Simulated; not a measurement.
# V_S-Al_Cd (+3) in a 54-atom cell of CdS (F-43m)

One charge state (+3) of a complex in CdS (F-43m), run in a cell of 54 host atoms with 1 site emptied and Al put on another atom's site.

Calculated with an electronic-structure code; plane-wave PAW DFT, r2SCAN; relaxation and single points of a defect supercell at fixed charge in a uniform background.

## 1. Set-up

The cell holds 53 atoms: 26 Cd, 26 S and 1 Al. Cell: a = 12.471 Å, b = 12.471 Å, c = 12.471 Å, α = 60.0°, β = 60.0°, γ = 60.0°. It derives from CdS (space group F-43m). Nearest the centre at fractional (0.292, 0.625, 0.625): Al34 at 1.27 Å, Cd28 at 3.20 Å, Cd16 at 3.20 Å, Cd32 at 3.20 Å, S15 at 3.20 Å, S11 at 3.20 Å, S27 at 3.20 Å, S21 at 4.35 Å. The cell carries charge +3.

Known beforehand: the electronic dielectric constant, 6.49, and the static one, 10.34, computed on the host (DFPT, PBEsol, on the r2SCAN cell), and a cell off the functional's own equilibrium shifts the ionic part.

The cell's shortest repeat is 12.5 Å.

## 2. Relaxation, r2SCAN

Each atom starts 0.05 Å or so off its site in a random direction: a symmetric start keeps its symmetry, and would miss off-centre moves and Jahn–Teller distortions. Forces are taken at one point at (¼, ¼, ¼). The cell holds 3 electrons fewer than the neutral one, with a uniform background that keeps it neutral on the whole.

File qp3.relax/input.yaml:

```yaml
crystal:
  lattice:
    - [0.0, 8.81802968, 8.81802968]
    - [8.81802968, 0.0, 8.81802968]
    - [8.81802968, 8.81802968, 0.0]
  atoms:
    - { symbol: Cd, position: [0.0, 0.0, 0.0] }
    - { symbol: S, position: [0.25, 0.25, 0.25] }
    - { symbol: Cd, position: [0.0, 0.0, 0.33333333] }
    - { symbol: S, position: [0.25, 0.25, 0.58333333] }
    - { symbol: Cd, position: [0.0, 0.0, 0.66666667] }
    - { symbol: S, position: [0.25, 0.25, 0.91666667] }
    - { symbol: Cd, position: [0.0, 0.33333333, 0.0] }
    - { symbol: S, position: [0.25, 0.58333333, 0.25] }
    - { symbol: Cd, position: [0.0, 0.33333333, 0.33333333] }
    - { symbol: Cd, position: [0.0, 0.33333333, 0.66666667] }
    - { symbol: S, position: [0.25, 0.58333333, 0.91666667] }
    - { symbol: Cd, position: [0.0, 0.66666667, 0.0] }
    - { symbol: S, position: [0.25, 0.91666667, 0.25] }
    - { symbol: Cd, position: [0.0, 0.66666667, 0.33333333] }
    - { symbol: S, position: [0.25, 0.91666667, 0.58333333] }
    - { symbol: Cd, position: [0.0, 0.66666667, 0.66666667] }
    - { symbol: S, position: [0.25, 0.91666667, 0.91666667] }
    - { symbol: Cd, position: [0.33333333, 0.0, 0.0] }
    - { symbol: S, position: [0.58333333, 0.25, 0.25] }
    - { symbol: Cd, position: [0.33333333, 0.0, 0.33333333] }
    - { symbol: S, position: [0.58333333, 0.25, 0.58333333] }
    - { symbol: Cd, position: [0.33333333, 0.0, 0.66666667] }
    - { symbol: S, position: [0.58333333, 0.25, 0.91666667] }
    - { symbol: Cd, position: [0.33333333, 0.33333333, 0.0] }
    - { symbol: S, position: [0.58333333, 0.58333333, 0.25] }
    - { symbol: Cd, position: [0.33333333, 0.33333333, 0.33333333] }
    - { symbol: S, position: [0.58333333, 0.58333333, 0.58333333] }
    - { symbol: Cd, position: [0.33333333, 0.33333333, 0.66666667] }
    - { symbol: S, position: [0.58333333, 0.58333333, 0.91666667] }
    - { symbol: Cd, position: [0.33333333, 0.66666667, 0.0] }
    - { symbol: S, position: [0.58333333, 0.91666667, 0.25] }
    - { symbol: Cd, position: [0.33333333, 0.66666667, 0.33333333] }
    - { symbol: S, position: [0.58333333, 0.91666667, 0.58333333] }
    - { symbol: Al, position: [0.33333333, 0.66666667, 0.66666667] }
    - { symbol: S, position: [0.58333333, 0.91666667, 0.91666667] }
    - { symbol: Cd, position: [0.66666667, 0.0, 0.0] }
    - { symbol: S, position: [0.91666667, 0.25, 0.25] }
    - { symbol: Cd, position: [0.66666667, 0.0, 0.33333333] }
    - { symbol: S, position: [0.91666667, 0.25, 0.58333333] }
    - { symbol: Cd, position: [0.66666667, 0.0, 0.66666667] }
    - { symbol: S, position: [0.91666667, 0.25, 0.91666667] }
    - { symbol: Cd, position: [0.66666667, 0.33333333, 0.0] }
    - { symbol: S, position: [0.91666667, 0.58333333, 0.25] }
    - { symbol: Cd, position: [0.66666667, 0.33333333, 0.33333333] }
    - { symbol: S, position: [0.91666667, 0.58333333, 0.58333333] }
    - { symbol: Cd, position: [0.66666667, 0.33333333, 0.66666667] }
    - { symbol: S, position: [0.91666667, 0.58333333, 0.91666667] }
    - { symbol: Cd, position: [0.66666667, 0.66666667, 0.0] }
    - { symbol: S, position: [0.91666667, 0.91666667, 0.25] }
    - { symbol: Cd, position: [0.66666667, 0.66666667, 0.33333333] }
    - { symbol: S, position: [0.91666667, 0.91666667, 0.58333333] }
    - { symbol: Cd, position: [0.66666667, 0.66666667, 0.66666667] }
    - { symbol: S, position: [0.91666667, 0.91666667, 0.91666667] }
  host:
    repeats: [3, 3, 3]
    atoms:
      - { symbol: Cd, position: [0.0, 0.0, 0.0] }
      - { symbol: S, position: [0.75, 0.75, 0.75] }
total_charge: 3
basis:
  ecutwfc: 500
  xc_grid: 2
hamiltonian:
  xc: r2scan
  pseudopotentials: { kind: paw, paw: { folder: soft_1 } }
kpoints:
  mp_grid: { grid: [1, 1, 1], shift: [0.25, 0.25, 0.25] }
scf:
  occupations: { method: fixed }
  max_iter: 100
output:
  forces: true
  charged_corrections:
    epsilon: 6.49
    static_epsilon: 10.34
    defect_position: [0.291667, 0.625, 0.625]
relax:
  f_tol: 0.02
  max_steps: 80
  random_displacement: { amplitude: 0.05, seed: 8426 }
checkpoint:
  write: "../qp3.relax.run"
  compress: false
  write_wavefunctions: true
  write_every: 100000
```

Command:

```console
$ dft run input.yaml --threads 32 --pin off --max-ram 56524MiB --backend cuda --events-out ev --progress --plain --runs-dir out --max-vram 78GiB
```

The program printed:

```text
Engine: dft, aarch64-unknown-linux-gnu
[...]
Pseudopotential: Cd, paw, valence charge 20, recommended cutoff 500 eV (meta_gga), soft_1/Cd.paw
Pseudopotential: S, paw, valence charge 6, recommended cutoff 500 eV (meta_gga), soft_1/S.paw
Pseudopotential: Al, paw, valence charge 3, recommended cutoff 500 eV (meta_gga), soft_1/Al.paw
Functional definition: r2SCAN
[...]
Crystal: 53 atoms, lattice volume = 1371.338 Å³
Basis set: ecut = 500 eV, 34717 PW (Γ), exchange–correlation on 192×192×192 points (8 copies of the dense FFT grid, shifted against one another)
Bands: 406, of which v1, the nominal top of the filled ones, is band 338 counted from 1 (337 counted from 0)
[...]
k-points: 1
[...]
SCF iter   2: F=—  HF=-239123.166632 eV  |F-HF|=—  |Δ(HF+E_count)|=    6.50e0  Δρ=1.70e-2  dr2=4.83e0  dr2_τ=4.23e-1  ethr=3.10e-3  ⟨swp⟩=3.0  Hψ=663  notcnv=0  defer=66
[...]
SCF 1 converged in 19 iterations: F = -239123.619340 eV  dr2 = 6.06e-6
[...]
relax step   1: F+E_penalty+E_count = -239123.61934004 eV  Δ(F+E_penalty+E_count) = +0.000e0 eV  max|allowed force component| = 1.567e0 eV/Å  Δτ_max = 0.0000 Å  (19 SCF iters, dr2 threshold 1.00e-5 eV [...]
[...]
SCF iter   2: F=—  HF=-239125.763253 eV  |F-HF|=—  |Δ(HF+E_count)|=    2.52e0  Δρ=2.63e-3  dr2=1.22e-1  dr2_τ=1.02e-2  ethr=1.53e-4  ⟨swp⟩=3.0  Hψ=689  notcnv=0  defer=66
[...]
SCF iter   7: F=-239125.788531 eV  HF=-239125.788530 eV  |F-HF|=1.20e-6  |Δ(HF+E_count)|=   5.15e-5  Δρ=1.75e-5  dr2=4.68e-6  dr2_τ=3.14e-7  ethr=1.20e-8  ⟨swp⟩=5.0  Hψ=1320  notcnv=0
SCF 2 converged in 7 iterations: F = -239125.788531 eV  dr2 = 4.68e-6
[...]
SCF 8 converged in 2 iterations: F = -239127.269711 eV  dr2 = 2.51e-8
[...]
--- Relaxed structure (7 steps of the walk, 7 accepted, 0 SCFs on fresh bases) ---
[...]
```

The job ended after 8.9 s (1 × NVIDIA GB200 with 32 threads of Arm Neoverse V2, shared host; peak memory 2.2 GiB).

The steps of the relaxation:

```csv
step,energy less that of the first step (eV),largest force component (eV/Å)
1,0.0000,1.5667
2,-2.1692,1.3260
3,-3.0473,0.6542
4,-3.5174,0.2297
5,-3.6403,0.0648
6,-3.6479,0.0290
7,-3.6504,0.0105
```

The atoms that moved most (Å, from the sites as typed, ahead of the random displacement, the mean shift of all atoms taken out):

```
atom      dx      dy      dz  length
Al34   0.406   0.406   0.405   0.702
Cd28  -0.374   0.303  -0.370   0.607
Cd16   0.304  -0.368  -0.374   0.606
Cd32  -0.369  -0.372   0.303   0.605
 S15  -0.114   0.133  -0.113   0.209
 S27   0.135  -0.111  -0.113   0.208
 S11  -0.111  -0.112   0.135   0.207
  S4  -0.058  -0.066  -0.057   0.105
```

The largest force component ends at 0.0105 eV/Å, within the tolerance of 0.02 eV/Å. The energy fell by 3.65 eV, counted from the randomly displaced start.

Neighbours of the ideal centre at the end:

```
atom  distance (Å)
Al34         1.969
 S15         3.010
 S27         3.016
 S11         3.018
Cd32         3.788
Cd16         3.790
Cd28         3.795
 S25         4.323
 S51         4.323
 S13         4.328
  S6         4.330
 S47         4.331
 S21         4.334
 Cd5         4.372
Cd20         4.374
Cd50         4.375
```

## 3. Single point

Defect states can disperse in a cell of this size, so the energy is taken again at a 2×2×2 shifted mesh, on the relaxed structure. This run also reports how far each state near the gap is spread.

The sampling is now a 2×2×2 shifted mesh.

File qp3.point/input.yaml:

```yaml
crystal:
  checkpoint: "../qp3.relax.run"
  host: checkpoint
total_charge: 3
basis:
  ecutwfc: 500
  xc_grid: 2
hamiltonian:
  xc: r2scan
  pseudopotentials: { kind: paw, paw: { folder: soft_1 } }
kpoints:
  mp_grid: { grid: [2, 2, 2], shift: [0.5, 0.5, 0.5] }
scf:
  occupations: { method: fermi_dirac, width: 0.01 }
  max_iter: 100
output:
  forces: true
  eigenvalues: true
  charged_corrections:
    epsilon: 6.49
    static_epsilon: 10.34
    defect_position: [0.291667, 0.625, 0.625]
  eigenstates: { localisation: true }
  populations: true
checkpoint:
  read: "../qp3.relax.run"
  write: "../qp3.point.run"
  compress: false
  write_wavefunctions: false
  write_every: 100000
```

The program printed:

```text
crystal.checkpoint: the structure is that of <dir>, a `relax` run, at its step 7: its result, under r2scan at a charge of 3 e; 53 atoms read, 0 with a starting moment; crystal.structure_sha256 for thi [...]
[...]
Crystal: 53 atoms, lattice volume = 1371.338 Å³
Basis set: ecut = 500 eV, 34717 PW (Γ), exchange–correlation on 192×192×192 points (8 copies of the dense FFT grid, shifted against one another)
[...]
SCF iter   2: F=—  HF=-239128.824828 eV  |F-HF|=—  |Δ(HF+E_count)|=   1.76e-2  Δρ=7.25e-4  dr2=8.69e-3  dr2_τ=1.92e-4  ethr=5.75e-6  ⟨swp⟩=2.0  Hψ=2063  notcnv=0  defer=190
[...]
SCF iter   4: F=—  HF=-239128.824291 eV  |F-HF|=—  |Δ(HF+E_count)|=   8.16e-3  Δρ=3.69e-5  dr2=3.12e-5  dr2_τ=2.12e-6  ethr=5.59e-8  ⟨swp⟩=2.0  Hψ=1768  notcnv=0  defer=190
SCF iter   5: F=—  HF=-239128.842253 eV  |F-HF|=—  |Δ(HF+E_count)|=   1.80e-2  Δρ=1.80e-5  dr2=3.98e-6  dr2_τ=1.08e-7  ethr=4.61e-9  ⟨swp⟩=2.0  Hψ=2618  notcnv=0  defer=190
[...]
SCF 1 converged in 7 iterations: F = -239128.842255 eV  dr2 = 8.51e-8
[...]
SCF converged after 7 iterations
[...]
--- Löwdin populations: 53 sites ---
[...]
spilling = 0.006819 (of n_electrons = 676.000000)
[...]
```

Wall time 4.3 s (1 × NVIDIA GB200 with 32 threads); peak memory 2.8 GiB.

Under r2SCAN at a 2×2×2 shifted mesh the largest force component on this structure is 0.08 eV/Å.

From eigenstates.tsv, first k-point; energies on the run's zero. The participation number counts the atoms that a state is spread over, of 53; bands count from 0.

```
spin  band  energy (eV)  occupation  participation  largest share on  share
both   332        5.498        2.00           29.1               S41   0.06
both   333        5.574        2.00           26.0               S37   0.09
both   334        5.597        2.00           30.2               S37   0.08
both   335        5.597        2.00           30.3               S37   0.08
both   336        5.957        2.00           27.5               S41   0.07
both   337        5.958        2.00           27.5               S49   0.08
both   338        7.875        0.00           47.6              Al34   0.05
both   339        8.853        0.00           15.3              Al34   0.18
both   340        9.070        0.00           31.2              Al34   0.12
both   341        9.410        0.00           29.7              Al34   0.13
both   342        9.423        0.00           36.2              Cd16   0.06
```

Under r2SCAN at the first k-point of a 2×2×2 shifted mesh, the highest filled state is spread over 28 of 53 atoms, and the lowest empty one, 1.92 eV above it, is spread over 48 of 53 atoms.

From the caveats of place-levels on the r2SCAN run of this state at a 2×2×2 shifted mesh, each cut to its opening words:

- charge +3: it parts from the run at its places by a charge that spreads by about 2.4 Å along one vector (1.8 Å or more is wide), by its potential at epsilon 6.49, taken [...]

## 4. Results

```yaml
charge: +3
total_moment: none, the run has no spin polarisation
energy_gained_in_the_first_finished_relaxation_of_this_state_as_set_up: 3.65 eV, from the randomly displaced start
largest_displacement_from_the_ideal_sites: 0.70 Å
atoms_nearest_to_the_centre: Al 1.97, S 3.01, S 3.02, S 3.02, Cd 3.79, Cd 3.79, Cd 3.80 Å
highest_filled_state_at_the_first_k_point: spread over 28 of 53 atoms
lowest_empty_state_at_the_first_k_point: 1.92 eV above it, spread over 48 of 53 atoms
```

At charge +3 the cell relaxes by 3.65 eV from its start (a figure that depends in part on that start) in its first finished relaxation; after the last one (r2SCAN) atoms stand up to 0.70 Å from the ideal sites; at the first k-point the highest filled state is spread over 28 of 53 atoms and the lowest empty one lies 1.92 eV above it. place-levels (r2SCAN) holds charge +3 at 0 μB (lowest) and 2 μB (1.53 eV over the lowest), and puts (+3/+2) at 0.95 eV (no change of the lowest state) above the valence top, with a gap of 1.54 eV. The energy fell by 3.650 eV from the randomly displaced start; against the sites as typed, Al34 ends farthest off, by 0.70 Å, once the mean shift is taken out. Against a neutral run at the same places, place-levels reads the difference in charge as wide (2.41 Å where it is widest against the cell, wide from 1.76 Å); the carrier so read can be that of either run. Limits: r2SCAN makes the gap too small and tends to spread out bound carriers; spin–orbit coupling, which can matter with heavy atoms, is left out.

[Logs are printed without paths, hosts, clocks, repeated set-up lines and the standing remarks that a program may print on its own settings, such as how far it seeks lower states.]

[Hosts, paths, dates, database ids (printed as entryN), source tags and the programs' standing remarks are cut or masked in the printed files.]

[A defect's name tells the site on which it was built; relaxed atoms can leave that site.]

[For some hosts the program warned that the k-mesh of the response run may be too coarse for force constants and the static dielectric constant; such warnings are not shown here.]
